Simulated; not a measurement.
**Te2Pt (P-3m1): converging λ and the resistivity**

One setting at a time: how far do λ and ρ(300 K) of Te2Pt (P-3m1) move? The first relaxation steps of the session are not shown, so no cell shown is the starting entry, unless a step says so.

Main program and level: unnamed code; DFT PBE, scalar-relativistic, plane waves, PAW.

## (1) The cell after earlier relaxation steps

Symmetry: P-3m1, No. 164, trigonal system. The conventional cell has a = 4.091 Å, b = 4.091 Å, c = 5.354 Å, α = 90.00°, β = 90.00°, γ = 120.00°. Nearest to Te lie 3 Pt at 2.73 Å. Nearest to Pt lie 6 Te at 2.73 Å. Farther neighbours and most contacts between anions are not listed.

Structure file:

```cif
data_structure
_symmetry_space_group_name_H-M 'P-3m1'
_symmetry_Int_Tables_number 164
_cell_length_a 4.0914
_cell_length_b 4.0914
_cell_length_c 5.3535
_cell_angle_alpha 90.000
_cell_angle_beta 90.000
_cell_angle_gamma 120.000
_cell_volume 77.61
loop_
_atom_site_label
_atom_site_type_symbol
_atom_site_symmetry_multiplicity
_atom_site_Wyckoff_symbol
_atom_site_fract_x
_atom_site_fract_y
_atom_site_fract_z
_atom_site_occupancy
Te1 Te 2 d 0.33333 0.66667 0.25434 1
Pt1 Pt 1 a 0.00000 0.00000 0.00000 1
```

## (2) Relaxing tightly for phonons

Phonons are second derivatives about the minimum, so the remaining forces must be small: the thresholds are tightened. Earlier relaxation steps are not shown.

File input.yaml:

```yaml
crystal:
  lattice:
    - [4.0913762462, 0.0, 0.0]
    - [-2.0456881231, 3.5432357657, 0.0]
    - [0.0, 0.0, 5.3535157369]
  atoms:
    - { symbol: Te, position: [0.3333333333, 0.6666666667, 0.2543355576] }
    - { symbol: Te, position: [0.6666666667, 0.3333333333, 0.7456644424] }
    - { symbol: Pt, position: [0.0, 0.0, 0.0] }
kpoints:
  mp_grid: { grid: [9, 9, 6] }
hamiltonian:
  xc: pbe
scf:
  occupations: { method: methfessel_paxton, width: 0.2 }
output:
  forces: true
  stress: true
  eigenvalues: true
relax:
  adjacent_minimum: "off"
  f_tol: 0.001
  max_steps: 60
  cell: { stress_tol: 0.01 }
```

Command:

```console
$ dft run input.yaml --threads 8 --pin off --max-ram 16384MiB --backend cpu --events-out ev --progress --plain --runs-dir out
```

Numbers of over 12 decimals in the logs are rounded to 6 here.

Output:

```text
[the first part of the log is left out]
  E_vxc        = -511.641933  (∫ρ·V_xc dr)
  E_paw        = -18779.098701  (= ΣΔE_a)
  E_vpaw       = -1049.261858  (= ΣTr[D̂ρ^β])
  E_aug_tail   = -0.000119  (compensation charges beyond the density's cutoff)
  E_ewald      = -5539.589824
  E_smearing   = -0.000944  (= −TS)
  E_closure    = -0.000000  (closes the sum)
  Σ components = -26484.100535   (vs F -26484.100535, Δ=0.00e0)
--- Forces (eV/Å), atoms counted from 1 ---
  atom   1  Te    -0.00000000     0.00000000     0.00008617
  atom   2  Te     0.00000000    -0.00000000    -0.00008617
  atom   3  Pt     0.00000000    -0.00000000     0.00000000
  max |Σ_I F_I| component: 4.34e-19 eV/Å
--- Stress (GPa, compression-positive) ---
        0.001676      -0.000000      -0.000000
       -0.000000       0.001676       0.000000
       -0.000000       0.000000      -0.001803
  P = ⅓ Tr σ = 0.0005 GPa (0.005 kbar)
--- Band table (eV; the first three rows and the last of 62) ---
  k-point 0: bands = ["-86.2865", "-40.5411", "-40.5411", "-40.4491", "-24.7618", "-24.7618", "-24.7523", "-24.7507", "-24.7507", "-24.7500", "-24.7500", "-24.7498", "-24.7431", "-24.7431", "-0.9203", "2.1082", "6.3482", "7.2603", "7.2603", "9.1416", "9.1416", "10.1662", "12.2274", "12.2274", "13.7692", "13.7692", "14.0259", "15.6051", "16.6585", "18.6638"]
  k-point 1: bands = ["-86.2865", "-40.5411", "-40.5411", "-40.4491", "-24.7610", "-24.7610", "-24.7522", "-24.7517", "-24.7517", "-24.7499", "-24.7495", "-24.7495", "-24.7434", "-24.7434", "-0.8058", "1.7640", "6.8062", "7.2787", "7.2787", "9.1343", "9.1343", "10.1943", "12.0485", "12.0485", "13.3177", "14.0341", "14.0341", "15.8200", "17.1722", "18.4872"]
  k-point 2: bands = ["-86.2865", "-40.5411", "-40.5411", "-40.4491", "-24.7591", "-24.7591", "-24.7533", "-24.7533", "-24.7519", "-24.7502", "-24.7493", "-24.7493", "-24.7438", "-24.7438", "-0.4888", "1.0788", "7.3163", "7.3163", "7.7512", "9.1209", "9.1209", "10.3037", "11.7692", "11.7692", "12.0580", "14.5300", "14.5300", "16.4012", "17.9086", "18.0869"]
  k-point 61: bands = ["-86.2864", "-40.5429", "-40.5429", "-40.4489", "-24.7572", "-24.7572", "-24.7551", "-24.7528", "-24.7494", "-24.7493", "-24.7493", "-24.7464", "-24.7445", "-24.7445", "1.1950", "1.1950", "6.9920", "7.0183", "7.0183", "8.8283", "8.8283", "8.9306", "9.3908", "10.1794", "10.1794", "14.9401", "14.9401", "18.2309", "19.2525", "19.2525"]
--- Relaxed structure (3 steps of the walk, 2 accepted, 1 SCFs on fresh bases) ---
  F+E_penalty+E_count = -26484.10053505 eV   max|allowed force component| = 8.617e-5 eV/Å   (the final SCF, on the basis selected at the relaxed cell)
  cell:  # Å, volume = 77.6200 Å³
    - [4.091717, 0, 0]
    - [-2.045859, 3.543531, 0]
    - [0, 0, 5.353422]
  atoms:
    - { symbol: Te, position: [0.333333, 0.666667, 0.254241] }
    - { symbol: Te, position: [0.666667, 0.333333, 0.745759] }
    - { symbol: Pt, position: [0, 0, 0] }
```

Wall time 5 s (8 threads of Arm Neoverse V1, shared host); peak memory 0.54 GiB; 34 s of CPU time.

Little changed from the start: no atom moved by 0.005 Å and no cell edge by 0.1 %.

Numbers from this step:

- pressure: 5.16e-4 GPa
- volume per atom: 25.87 Å³
- metallic on mesh: yes
- gap on the k-mesh: 0 eV

The largest force is now 8.6e-5 eV/Å and the largest stress component 0.0018 GPa, small enough for phonons.

## (3) Coupling and resistivity: k mesh 9×9×6

The k mesh carries the ground state and the response; it alone departs from the middle rung (q 3×3×2, k 6×6×4, scattering 12×12×8, Methfessel–Paxton 0.2 eV or Gaussian 0.15 eV for a magnet, default cutoff).

File input.yaml:

```yaml
crystal:
  lattice:
    - [4.0917174066, 0.0, 0.0]
    - [-2.0458587033, 3.5435312193, 0.0]
    - [0.0, 0.0, 5.353422181]
  atoms:
    - { symbol: Te, position: [0.3333333333, 0.6666666667, 0.2542407865] }
    - { symbol: Te, position: [0.6666666667, 0.3333333333, 0.7457592135] }
    - { symbol: Pt, position: [0.0, 0.0, 0.0] }
kpoints:
  mp_grid: { grid: [9, 9, 6] }
hamiltonian:
  xc: pbe
scf:
  occupations: { method: methfessel_paxton, width: 0.2 }
output:
  eigenvalues: true
phonons:
  method: dfpt
  qmesh: [3, 3, 2]
  temperatures: { t_max: 1000, t_step: 50 }
  qpath:
    path:
      - [[0.0, 0.0, 0.0], [0.5, 0.0, 0.0], [0.33333333, 0.33333333, 0.0], [0.0, 0.0, 0.0], [0.0, 0.0, 0.5], [0.5, 0.0, 0.5], [0.33333333, 0.33333333, 0.5], [0.0, 0.0, 0.5]]
      - [[0.5, 0.0, 0.5], [0.5, 0.0, 0.0]]
      - [[0.33333333, 0.33333333, 0.5], [0.33333333, 0.33333333, 0.0]]
    npoints: 10
  electrical_resistivity:
    mesh: [12, 12, 8]
    temperatures: [20.0, 50.0, 80.0, 100.0, 150.0, 200.0, 273.0, 300.0, 400.0, 500.0, 600.0, 800.0]
  superconductivity: { mesh: [12, 12, 8], eliashberg_equations: false }
```

Output:

```text
Warning: phonons: the dynamical matrix that this run interpolates holds no multipole term above the dipole-dipole one, and a site of this crystal is no centre of inversion, so its interpolated transverse optical and acoustic branches and sound speeds can stay off near Gamma, and the density of states and the thermodynamics with them. What a run solves at a wave vector of phonons.qpoints, Gamma apart, where the deck admits one, is free of this, and under fd what a larger phonons.supercell samples
[...]
Crystal: 3 atoms, lattice volume = 77.620 Å³
Basis set: ecut = 420 eV, 1553 PW (Γ), exchange–correlation on 60×60×72 points (8 copies of the dense FFT grid, shifted against one another)
Bands: 30, of which v1, the nominal top of the filled ones, is band 25 counted from 1 (24 counted from 0)
Symmetry: 12 space group operations
k-points: 62 of 486
[...]
SCF iter   1: F=—  HF=-26484.100435 eV  |F-HF|=—  |Δ(HF+E_count)|=         —  Δρ=2.32e-3  dr2=4.06e-3  ethr=1.77e-3  ⟨swp⟩=5.9  Hψ=7671  notcnv=0
[...]
SCF iter   8: F=-26484.100535 eV  HF=-26484.100535 eV  |F-HF|=3.64e-12  |Δ(HF+E_count)|=  1.82e-11  S|Δr|=    0.00e0  Δρ=9.66e-8  dr2=7.32e-12  ethr=1.00e-12  ⟨swp⟩=6.9  Hψ=10645  notcnv=0
SCF 1 converged in 8 iterations: F = -26484.100535 eV  dr2 = 7.32e-12
[...]
iter 1 solved again at ethr=1.32e-7 eV; its pass at ethr=3.10e-3 eV (dr2=6.62e-5 eV) is discarded
SCF iter   1: F=—  HF=-26484.100538 eV  |F-HF|=—  |Δ(HF+E_count)|=         —  Δρ=4.96e-7  dr2=2.68e-10  ethr=1.32e-7  ⟨swp⟩=3.9  Hψ=12590  notcnv=0
eigensolver tolerance schedule: the retry pair's looser diagonalisation over-reported the residual by 247017.57 of it (diagonalisation noise at an unbounded share of the residual, at the tolerance the schedule requests for it); recorded, not acted on — ethr = c·dr2/N_el stays at c = 1.0e-1
[...]
SCF iter   2: F=—  HF=-26484.100535 eV  |F-HF|=—  |Δ(HF+E_count)|=   3.24e-6  S|Δr|=    0.00e0  Δρ=5.97e-7  dr2=4.67e-10  ethr=1.00e-12  ⟨swp⟩=4.0  Hψ=5394  notcnv=0
[...]
SCF iter   5: F=-26484.100535 eV  HF=-26484.100535 eV  |F-HF|=0.00e0  |Δ(HF+E_count)|=  7.28e-12  S|Δr|=    0.00e0  Δρ=2.09e-8  dr2=5.56e-13  ethr=1.00e-12  ⟨swp⟩=2.9  Hψ=5518  notcnv=0
SCF 2 converged in 5 iterations: F = -26484.100535 eV  dr2 = 5.56e-13
phonons: the bands overlap, so this run is a metal and interpolates without the dipole-dipole term. If the crystal is really an insulator or semiconductor, its LO-TO splitting is missing
NSCF: frozen V_eff on 62 k-points
[...]
DFPT response loops at q = (0, 0, 0) (fractional): preconditioner auto → Kerker (q_TF=auto, 2.535 Å⁻¹) (partly filled bands, converged f_vac=0.019); β = 1.00, the filter's whole step (`scf.mixing.beta` (0.50) is not read by the response loops under this deck's `scf.mixing.preconditioner`; to damp them name `kerker` or `kerker_dos`, under which they read `scf.mixing.beta`, and type it under 1.00, their step now; both keys bind the ground state too); Broyden in place of MSR1
[...]
SCF iter   1: F=—  HF=-26484.100435 eV  |F-HF|=—  |Δ(HF+E_count)|=         —  Δρ=2.32e-3  dr2=4.06e-3  ethr=1.77e-3  ⟨swp⟩=5.9  Hψ=7671  notcnv=0
[...]
SCF iter   8: F=-26484.100535 eV  HF=-26484.100535 eV  |F-HF|=0.00e0  |Δ(HF+E_count)|=  1.82e-11  S|Δr|=    0.00e0  Δρ=9.68e-8  dr2=7.36e-12  ethr=1.00e-12  ⟨swp⟩=2.0  Hψ=6236  notcnv=0
SCF 3 converged in 8 iterations: F = -26484.100535 eV  dr2 = 7.36e-12
[...]
SCF converged after 8 iterations
Stability not checked: this state was not tested for a lower state beside it, because cold or Methfessel-Paxton smearing, or corrected tetrahedra, fill the levels in a way that the test cannot read (fill_not_monotonic; see scf.lower_state_search)
Free energy (F): -26484.100535 eV
[...]
Internal energy: -26484.099591 eV  (E = F + TS)
E sigma→0 (E₀):  -26484.100299 eV
Entropy (-TS):   -0.000944 eV (-0.315 meV/atom)
Fermi energy:    12.716857 eV
[...]
--- Band table (eV; the first three rows and the last of 62) ---
  k-point 0: bands = [... 21 lower, 10.1662, 12.2274, 12.2274, 13.7692, 13.7692, 14.0259, 15.6051, 16.6585, ... 1 higher]
  k-point 1: bands = [... 21 lower, 10.1943, 12.0485, 12.0485, 13.3177, 14.0341, 14.0341, 15.8200, 17.1722, ... 1 higher]
  k-point 2: bands = [... 21 lower, 10.3037, 11.7692, 11.7692, 12.0580, 14.5300, 14.5300, 16.4012, 17.9086, ... 1 higher]
  k-point 61: bands = [... 21 lower, 8.9306, 9.3908, 10.1794, 10.1794, 14.9401, 14.9401, 18.2309, 19.2525, ... 1 higher]
--- Phonons (Γ-DFPT): 4 representative perturbations + reference (Σ response iterations 18) ---
  ASR residual: 4.181e-5 → 0.000e0 eV/Å²; symmetrization residual: 1.978e-7 eV/Å²
  ASR residual per site (eV/Å²): 1.89e-5 1.89e-5 4.18e-5
  Γ frequencies (cm⁻¹): 0.00 0.00 0.00 103.61 103.61 145.65 156.84 161.47 161.47
--- Phonons (arbitrary-q DFPT): 6 irreducible q on the 3×3×2 mesh ---
  q = [0.0000, 0.0000, 0.0000] (star 1, of the zone-centre solve; hermiticity 3.73e-8, symmetrization 4.50e-12): -0.00 -0.00 0.00 103.61 103.61 145.65 156.84 161.47 161.47
  q = [0.0000, 0.0000, -0.5000] (star 1, 4 solved perturbations in 404 linear systems a pass and spin channel, the states on 140 of 486 k-point pairs; hermiticity 5.88e-5, symmetrization 3.94e-5): 31.48 31.48 40.44 116.06 116.06 142.42 159.14 166.77 166.77
  q = [0.0000, 0.3333, 0.0000] (star 6, 6 solved perturbations on 270 of 486 k-point pairs; hermiticity 2.05e-7, symmetrization 3.09e-13): 54.53 62.12 94.74 114.48 121.13 141.85 149.70 153.95 162.33
[...]
sum rule: each row above includes the acoustic sum rule's correction from the zone centre's row sums; it moved no ω² by more than (0.24 cm⁻¹)²
  mesh force constants: q→R imaginary residual 0.00e0; ASR residual 4.181e-5 → 0.000e0 eV/Å²; symmetrization residual 1.243e-14 eV/Å²
  interpolated dispersion: 93 rows × 9 modes
  density of states and harmonic sums: on the 18×18×12 q-mesh, interpolated from the force constants of a 3×3×2 supercell (no non-analytic term)
  largest difference from the sums on the solved wave vectors: F 4.90e-2 eV, S 6.33e-5 and C_V 1.43e-5 eV/K
  zero-point energy: 0.064257 eV/cell   skipped modes (ω ≤ 0): 3   left out of the sums: 8.57e-5 of the cell's modes: C_V's classical limit lies that fraction below 3 k_B per atom; for a crystal, a wire or a layer, F and S can be off by more, and a phonons.interpolated_qmesh denser along its periods is the remedy for the sampling
--- Electrical resistivity: potentials and phonons of a 3×3×2 supercell ---
  scattering by harmonic phonons alone, with no dipole-dipole term; scattering by other electrons, impurities, surfaces and spin disorder is left out, and so is spin–orbit coupling
  the resistivity is that of a variational response, whose dependence on the energy is improved iteratively
  at the Fermi level of each mesh (of a tensor a third of its trace):
           mesh   spin    states/(eV spin)  plasma energy (eV)         λ      λ_tr    ħω_log (meV)
        12×12×8                     0.6296              4.2276    0.3411    0.3602          11.041
          6×6×4                     0.4551              4.0323    0.2565    0.2750          10.741
  resistivity on the deck's mesh, µΩ·cm:
     T (K)       trace/3  mesh converged            xx            yy            zz    lowest order   relaxation time
     20.00     1.4924e-1              no     1.4751e-1     1.4751e-1     1.5269e-1       2.2390e-1         1.5699e-1
     50.00      1.9063e0              no      1.8743e0      1.8743e0      1.9703e0        2.2063e0          1.8857e0
     80.00      4.6223e0              no      4.5138e0      4.5138e0      4.8392e0        4.9266e0          4.5171e0
    100.00      6.4490e0              no      6.2844e0      6.2844e0      6.7781e0        6.7410e0          6.2859e0
    150.00      1.0778e1              no      1.0481e1      1.0481e1      1.1372e1        1.1119e1          1.0484e1
    200.00      1.4869e1              no      1.4448e1      1.4448e1      1.5712e1        1.5343e1          1.4456e1
    273.00      2.0617e1              no      2.0012e1      2.0012e1      2.1826e1        2.1379e1          2.0042e1
    300.00      2.2699e1              no      2.2025e1      2.2025e1      2.4049e1        2.3591e1          2.2067e1
    400.00      3.0255e1              no      2.9297e1      2.9297e1      3.2170e1        3.1733e1          2.9423e1
    500.00      3.7597e1              no      3.6315e1      3.6315e1      4.0162e1        3.9816e1          3.6580e1
    600.00      4.4715e1              no      4.3060e1      4.3060e1      4.8025e1        4.7831e1          4.3527e1
    800.00      5.8225e1              no      5.5682e1      5.5682e1      6.3311e1        6.3572e1          5.6747e1
  mean free path at 20 K (of a tensor a third of its trace): 1671 nm by what each carries, 1302 by the Fermi surface alone
  Hall coefficient in a weak field at 20 K (a third of the trace): -8.919e-10 m³/C (as a tensor it moves by 9.0 % between the two finest meshes); by each state's relaxation time: -1.004e-9 m³/C; by a constant relaxation time: -7.136e-10 m³/C
[...]
the resistivity times a path that all electrons share, by the Fermi surface of the deck's mesh alone (a third of the trace): 1.943e-15 Ω·m²
  not converged in the mesh (λ; λ_tr; the resistivity at 20 K by 38.95 %; the resistivity at 50 K by 45.15 %; the resistivity at 80 K by 46.24 %; the resistivity at 100 K by 46.29 %; the resistivity at 150 K by 46.01 %; the resistivity at 200 K by 45.61 %; the resistivity at 273 K by 45.02 %; the resistivity at 300 K by 44.82 %; the resistivity at 400 K by 44.08 %; the resistivity at 500 K by 43.38 %; the resistivity [...]
  vibrations of 18 cells: unjudged by the run; compare a larger repeat
  the changes of the potential over all sites missed a rigid shift's by 0.00 % (the site terms' by 0.01 %)
  at the force constants' own smearing the fine mesh and the k-points of their solves give squared frequencies that differ by 7.1 % of the larger at the most, at (0, 0, -0.5)
--- Superconductivity: potentials and phonons of a 3×3×2 supercell ---
  pairing by harmonic phonons, in the closed forms alone; spin fluctuations are left out, and so is spin–orbit coupling
           mesh         λ    ħω_log (meV)  μ* declared at (meV)
        12×12×8    0.3411          11.041               13.013
          6×6×4    0.2565          10.741               12.950
  λ by the species' shares of the modes' patterns: Te 0.2371, Pt 0.1039
  transition temperature on the deck's mesh (K), isotropic and anisotropic, restricted to the Fermi surface (FSR) and over the full bandwidth (FBW), and the last with the density of states resolved in a narrower window:
        μ*   McMillan   Allen–Dynes      iso. FSR      iso. FBW    aniso. FSR    aniso. FBW  narrow window
      0.08      0.353         0.357             -             -             -             -              -
      0.10      0.188         0.190             -             -             -             -              -
      0.12      0.086         0.087             -             -             -             -              -
      0.13      0.054         0.054             -             -             -             -              -
      0.14      0.031         0.032             -             -             -             -              -
      0.16      0.008         0.008             -             -             -             -              -
      0.20      0.000         0.000             -             -             -             -              -
  not judged without the Eliashberg equations: between neighbouring meshes, the two finest first, λ moves by 24.79 %
  vibrations of 18 cells: unjudged by the run; compare a larger repeat
[...]
```

Run time: 8.8 min. Hardware: 8 threads; peak memory 4.4 GiB.

This step gave:

```
zero point energy                                                              : 0.06426 eV/cell
share of imaginary modes in the plain interpolation between solved wavevectors : 0
highest frequency, solved or plainly interpolated                              : 166.8 cm⁻¹
Debye temperature (second moment)                                              : 226 K
resistivity at 300 K                                                           : 22.7 μΩ cm, mean of the axes
coupling constant λ                                                            : 0.3411
density of states at the Fermi level                                           : 0.6296 states/eV a spin and cell
log mean phonon energy ħω_log                                                  : 11.04 meV
transport coupling constant λ_tr                                               : 0.3636, 0.3636, 0.3535 (xx, yy, zz)
Drude plasma energy                                                            : 4.296, 4.296, 4.087 eV (xx, yy, zz)
resistivity times mean free path                                               : 18.94, 18.94, 20.42 × 10⁻¹⁶ Ω m² (xx, yy, zz)
second-moment phonon energy ħω₂                                                : 13.01 meV
```

(Part 1 of 7 ends here.)

[Logs are printed without paths, hosts, clocks, repeated set-up lines and the standing remarks that a program may print on its own settings, such as how far it seeks lower states.]

[Hosts, paths, dates, database ids (printed as entryN), source tags and the programs' standing remarks are cut or masked in the printed files.]
